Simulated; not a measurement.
# SiC (F-43m): N_C, q = +1, part 2 of 2

One charge state (+1) of a substitutional impurity in SiC (F-43m), run in a cell of 54 host atoms with 1 C taken out and 1 N put in.

Plane-wave PAW DFT, r2SCAN; relaxation and single points of a defect supercell at fixed charge in a uniform background.

So far: The structure; Geometry, r2SCAN.

### 3. Single point on the relaxed structure

Level of this step: plane-wave PAW DFT, r2SCAN; single point of a charged defect supercell on the structure relaxed with r2SCAN; PAW set soft_1.

This run also reports how far each state near the gap is spread.

Input file qp1.point/input.yaml:

```yaml
crystal:
  checkpoint: "../qp1.relax.run"
  host: checkpoint
total_charge: 1
basis:
  ecutwfc: 500
  xc_grid: 2
hamiltonian:
  xc: r2scan
  pseudopotentials: { kind: paw, paw: { folder: soft_1 } }
kpoints:
  mp_grid: { grid: [2, 2, 2], shift: [0.5, 0.5, 0.5] }
scf:
  occupations: { method: fixed }
  max_iter: 60
output:
  forces: true
  eigenvalues: true
  charged_corrections:
    epsilon: 7.06
    static_epsilon: 10.43
    defect_position: [0.416667, 0.416667, 0.416667]
  eigenstates: { localisation: true }
  populations: true
  band_densities: [{ bands: [v1, v1] }, { bands: [c1, c1] }]
  write_density: true
  write_potential: true
  volumetric_format: npy
checkpoint:
  read: "../qp1.relax.run"
  write: "../qp1.point.run"
  compress: false
  write_wavefunctions: false
  write_every: 100000
```

Run with:

```sh
$ dft run input.yaml --threads 4 --pin off --max-ram 7536MiB --backend cpu --events-out ev --progress --plain --runs-dir out
```

Numbers of over 12 decimals in the logs are rounded to 6 here.

Log:

```text
[...]
Warning: at least one further symmetry operation maps every atom of the structure, as the run holds it, onto an atom to within 3.29e-5 (fractional), and is not used: no operation is sought that the atoms, as the run holds them, miss by more than 2.00e-5, [...]
crystal.checkpoint: the structure is that of <dir>, a `relax` run, at its step 5: its result, under r2scan at a charge of 1 e; 54 atoms read, 0 with a starting moment; crystal.structure_sha256 for this input is
[...]
Crystal: 54 atoms, lattice volume = 558.142 Å³
Basis set: ecut = 500 eV, 14163 PW (Γ), exchange–correlation on 144×144×144 points (8 copies of the dense FFT grid, shifted against one another)
Bands: 162, of which v1, the nominal top of the filled ones, is band 108 counted from 1 (107 counted from 0)
Symmetry: 1 space group operations
[...]
k-points: 4 of 8 (time reversal used)
[...]
SCF iter   1: F=—  HF=-24211.025295 eV  |F-HF|=—  |Δ(HF+E_count)|=         —  Δρ=2.52e-6  dr2=2.23e-8  dr2_τ=1.07e-9  ethr=3.27e-11  ⟨swp⟩=3.0  Hψ=1523  notcnv=0
[...]
SCF iter   2: F=-24211.025295 eV  HF=-24211.025295 eV  |F-HF|=6.76e-9  |Δ(HF+E_count)|=   1.13e-8  Δρ=1.58e-6  dr2=8.99e-9  dr2_τ=2.19e-10  ethr=1.03e-11  ⟨swp⟩=7.2  Hψ=3149  notcnv=0
SCF 1 converged in 2 iterations: F = -24211.025295 eV  dr2 = 8.99e-9
[...]
SCF converged after 2 iterations
Free energy (F): -24211.025295 eV
[...]
Internal energy: -24211.025295 eV  (E = F + TS)
E sigma→0 (E₀):  -24211.025295 eV
Fermi energy:    9.254113 eV
[...]
--- Forces (eV/Å), atoms counted from 1 ---
  atom   1  Si    -0.00027058     0.00112532     0.00003939
  atom   2  C     -0.00005612    -0.00079807     0.00014005
  [... 19 atoms left out ...]
  atom  22  C      0.00237662     0.00059932     0.00288275
  [... 3 atoms left out ...]
  atom  26  C      0.00162847     0.00094796     0.00038817
  atom  27  Si    -0.00175716     0.00017098    -0.00417923
  atom  28  N     -0.00097205     0.00038381    -0.00245484
  atom  29  Si    -0.00270476    -0.00012508    -0.00145108
  [... 3 atoms left out ...]
  atom  33  Si    -0.00130030     0.00056159    -0.00340389
  [... 6 atoms left out ...]
  atom  40  C      0.00065616    -0.00046756    -0.00092015
  [... 3 atoms left out ...]
  atom  44  C     -0.00094645     0.00052557     0.00050488
  atom  45  Si    -0.00108294     0.00017964    -0.00257859
  atom  46  C     -0.00039762     0.00095549     0.00178992
  [... 8 atoms left out ...]
  max |Σ_I F_I| component: 6.38e-3 eV/Å
--- Charged-cell corrections in eV (Makov–Payne, q = +1.000 e, ε = 7.060 of the electrons, 10.430 with the ions) ---
[...]
E_corr1          = +0.357746  (monopole, q²α_M/2εL)
  F Makov-Payne    = n/a  (the rows are of the electrons' constant alone; dft place-levels tells what screens the charge)
[...]
--- Band table (eV) ---
[...]
[... further k-points left out ...]
--- Löwdin populations: 54 sites ---
  site symbol       q [e]
     0     Si      2.9351
     1      C      4.9612
  [... 19 atoms left out ...]
    21      C      4.9600
  [... 3 atoms left out ...]
    25      C      4.9600
    26     Si      2.8755
    27      N      5.8027
    28     Si      2.8762
  [... 3 atoms left out ...]
    32     Si      2.8761
  [... 6 atoms left out ...]
    39      C      4.9599
  [... 3 atoms left out ...]
    43      C      4.9599
    44     Si      2.8761
    45      C      4.9600
  [... 8 atoms left out ...]
  spilling = 0.010005 (of n_electrons = 216.000000)
--- Band densities, each state counted as filled ---
  window                                       electrons  max residual (eV)  cut levels
  bands: [v1, v1]                               2.000000             1.5e-9           1
  bands: [c1, c1]                               2.000000             2.3e-5           0
```

Elapsed: 29 s, on 4 threads of Intel Xeon Platinum 8259CL at 2.50GHz (Skylake/Cascade Lake), shared host; peak memory 2.4 GiB; 1.8 min of CPU time.

From eigenstates.tsv, first k-point; energies on the run's zero. The participation number counts the atoms that a state is spread over, of 54; bands count from 0.

| spin | band | energy (eV) | occupation | participation | largest share on | share |
| --- | --- | --- | --- | --- | --- | --- |
| both | 102 | 8.543 | 2.00 | 37.9 | C12 | 0.04 |
| both | 103 | 8.622 | 2.00 | 36.3 | C2 | 0.05 |
| both | 104 | 8.726 | 2.00 | 39.7 | C38 | 0.04 |
| both | 105 | 8.726 | 2.00 | 39.7 | C14 | 0.04 |
| both | 106 | 9.254 | 2.00 | 37.2 | C42 | 0.04 |
| both | 107 | 9.254 | 2.00 | 37.2 | C18 | 0.04 |
| both | 108 | 12.024 | 0.00 | 42.0 | Si29 | 0.05 |
| both | 109 | 12.250 | 0.00 | 50.0 | Si33 | 0.03 |
| both | 110 | 12.250 | 0.00 | 50.0 | Si29 | 0.03 |
| both | 111 | 12.857 | 0.00 | 45.9 | Si29 | 0.04 |
| both | 112 | 13.005 | 0.00 | 51.5 | Si33 | 0.03 |

Under r2SCAN at the first k-point of a 2×2×2 shifted mesh, the highest filled state is spread over 37 of 54 atoms, and the lowest empty one, 2.77 eV above it, is spread over 42 of 54 atoms.

Valence electrons by atom (Löwdin), nearest atoms first, with the excess over far atoms of the same element, which can also hold differences between inequivalent host sites (the log counts sites from 0):

| atom | distance from the centre (Å) | electrons | excess |
| --- | --- | --- | --- |
| N28 | 0.01 | 5.803 | - |
| Si45 | 1.91 | 2.876 | -0.061 |
| Si27 | 1.91 | 2.876 | -0.061 |
| Si29 | 1.92 | 2.876 | -0.061 |
| Si33 | 1.92 | 2.876 | -0.061 |
| C40 | 3.06 | 4.960 | -0.003 |
| C44 | 3.06 | 4.960 | -0.003 |
| C22 | 3.06 | 4.960 | -0.003 |

Smooth density of the highest filled band in the ac plane at fractional y = 0.417, through the centre, with atoms of C and N within 0.45 Å of it.

Ten steps, logarithmic in the rise over the least value, from '0' (0.00 × 1e-2 Å⁻³) to '9' (2.85 × 1e-2 Å⁻³), each cell a mean:
```
12456653211356642212355431
32123333442023334542122223
65310124665200135765200025
77531025787420036887420025
78753114799643115898642124
68875313689876413689875313
36887531356998641357997531
23677653224788752135888642
21356653112466642212566542
54213332110133334542133334
76420111221001135765201136
88641001454200036887420136
89853101477420025899631025
68875420267652013689864203
35898642024775201358986521
24788753002565311236887631
22456643210133212223566532
43123323442000124431233334
76410014665200135653110146
88631024787421025776310146
99853114798643114787532136
79986422589876412578864224
46998742246998641357886422
24788763123688752135776531
```
Columns run along a (9.2 Å), rows up along c (9.2 Å). Atoms in or near the plane, at fractional coordinates: C at (0.08, 0.08), C at (0.08, 0.42), C at (0.08, 0.75), C at (0.42, 0.08), N at (0.42, 0.42), C at (0.42, 0.75), C at (0.75, 0.08), C at (0.75, 0.42), C at (0.75, 0.75).

Smooth density of the lowest empty band in the ac plane at fractional y = 0.417, through the centre, with atoms of C and N within 0.45 Å of it.

Ten steps, logarithmic in the rise over the least value, from '_' (0.05 × 1e-2 Å⁻³) to '@' (3.61 × 1e-2 Å⁻³), each cell a mean:
```
**==....::--==++**++++==--::--++****==::..--==++**##
**--..__..::--==++++==--::..::==++++==..__::--++****
++--....::----::--====--::::::::----::....::--==++++
++==----------::--++**++--::....::------::::::::--==
++****++==--------++##**++::..__..--==++++--::....::
==++**++==--------++****++--..____--++++**==::..__..
--======--::::::::--==++++--::--::::==++++==--::----
==----::----==++==----------==++++==----====----++++
++==....--==******++--::..::==++****--....::::==++**
++==....--==******++==--::::--==**++==..__..::--==++
==--....::====++==--::::::::::--====--..__..::::--==
====--..::----::::==++--..::::::::--------::::::..::
++++++==::----..--##%%%%++..::::..::==++**==--::::--
******++----==::--##@@@@%%--::--::::==++##**========
++****++==--====--++%%@@%%++::====--==++****++==++++
++++++==----==++++--++****==--++**==--==++++====++++
++--..::----==++**++--..::::==****++--::----::--++**
==::__..--======++++==--::--==****++--::--------==++
==::__..--======------------==++++==::::------------
====--::::----------------------==------==----::::::
==++++==::::::::--======--........::--++++==::..__..
==++++++--..____--++**++++::....__::==++**++::____..
==++++++==::::::--++##**++==--==----==++**++==------
++========--==++++++****++====++**++----==++++++****
```
Columns run along a (9.2 Å), rows up along c (9.2 Å). Atoms in or near the plane, at fractional coordinates: C at (0.08, 0.08), C at (0.08, 0.42), C at (0.08, 0.75), C at (0.42, 0.08), N at (0.42, 0.42), C at (0.42, 0.75), C at (0.75, 0.08), C at (0.75, 0.42), C at (0.75, 0.75).

Valence density in the ac plane at fractional y = 0.417, through the centre, with atoms of C and N within 0.45 Å of it. It is the smooth field of the valence electrons, not physical close to the nuclei.

Ten even steps from '_' (0.1 e/Å³) to '@' (3.3 e/Å³), each cell a mean:
```
__..........________..........________..........____
____________________________________________________
....____________......____________......__________..
::::..__________..::::..__________::::::..________..
--====::________..--==--..________::====::..______..
--======::______..--====--..______::======::..____..
::======--..____..::======::..____..--======::..__..
..::----::::..____..::----::..____....::--::::..____
__............______..........________..........____
____________________________________________________
....____________......____________......__________..
::::..__________..----..__________::::::..________..
--====::________::++%%++::________::====::..______..
::======::______..++@@@@++..____..::======::..____..
::--====--..____..--##@@##--..____..--====--::..__..
..::::--::::..____..::====::..____..::::--::::..____
__............________......________............____
____________________________________________________
....____________......____________......__________..
::::..__________..::::..__________::::::..________..
--====::________..--==--..________::====::..______..
--======::______..--====--..______::======::..____..
::======--..____..::======::..____..--====--::..__..
..::----::....____..::----::..____....::--::::..____
```
Columns run along a (9.2 Å), rows up along c (9.2 Å). Atoms in or near the plane, at fractional coordinates: C at (0.08, 0.08), C at (0.08, 0.42), C at (0.08, 0.75), C at (0.42, 0.08), N at (0.42, 0.42), C at (0.42, 0.75), C at (0.75, 0.08), C at (0.75, 0.42), C at (0.75, 0.75).

From the caveats of place-levels on the r2SCAN run of this state at a 2×2×2 shifted mesh, each cut to its opening words:

- charge +1: it parts from the run at its places by a charge that spreads by about 2.6 Å along one vector (1.3 Å or more is wide), by its potential at epsilon 7.06, taken [...]
- charge +1: its alignment with the host at atomic sites is doubtful: the mean over the far sites moves by -0.1392 eV from their farther parts to their nearer, more than [...]

### 4. Outcome

```json
{
 "charge": "+1",
 "total moment": "none, the run has no spin polarisation",
 "energy gained in the first finished relaxation of this state as set up": "2.28 eV, from the randomly displaced start",
 "largest displacement from the ideal sites": "0.03 Å",
 "neighbours of N28": "Si 1.91, Si 1.91, Si 1.91, Si 1.91, C 3.07, C 3.07, C 3.07, C 3.07, C 3.07, C 3.07, C 3.07, C 3.07, C 3.07, C 3.07 Å",
 "move of N28 off its site": "0.00 Å",
 "highest filled state at the first k-point": "spread over 37 of 54 atoms",
 "lowest empty state at the first k-point": "2.77 eV above it, spread over 42 of 54 atoms"
}
```

What this shows: At charge +1 the cell relaxes by 2.28 eV from its start (a figure that depends in part on that start) in its first finished relaxation; after the last one (r2SCAN) atoms stand up to 0.03 Å from the ideal sites; at the first k-point the highest filled state is spread over 37 of 54 atoms and the lowest empty one lies 2.77 eV above it. place-levels (r2SCAN) holds charge +1 at 0 μB, and puts (+1/0) at 1.76 eV (with band filling) (no change of the lowest state) above the valence top, with a gap of 1.71 eV. The energy fell by 2.275 eV from the randomly displaced start; against the sites as typed, Si27 ends farthest off, by 0.03 Å, once the mean shift is taken out. Against a neutral run at the same places, place-levels reads the difference in charge as wide (2.64 Å where it is widest against the cell, wide from 1.31 Å); the carrier so read can be that of either run. Limits: r2SCAN makes the gap too small and tends to spread out bound carriers.

[Logs are printed without paths, hosts, clocks, repeated set-up lines and the standing remarks that a program may print on its own settings, such as how far it seeks lower states.]

[Hosts, paths, dates, database ids (printed as entryN), source tags and the programs' standing remarks are cut or masked in the printed files.]

[A defect's name tells the site on which it was built; relaxed atoms can leave that site.]

[For some hosts the program warned that the k-mesh of the response run may be too coarse for force constants and the static dielectric constant; such warnings are not shown here.]
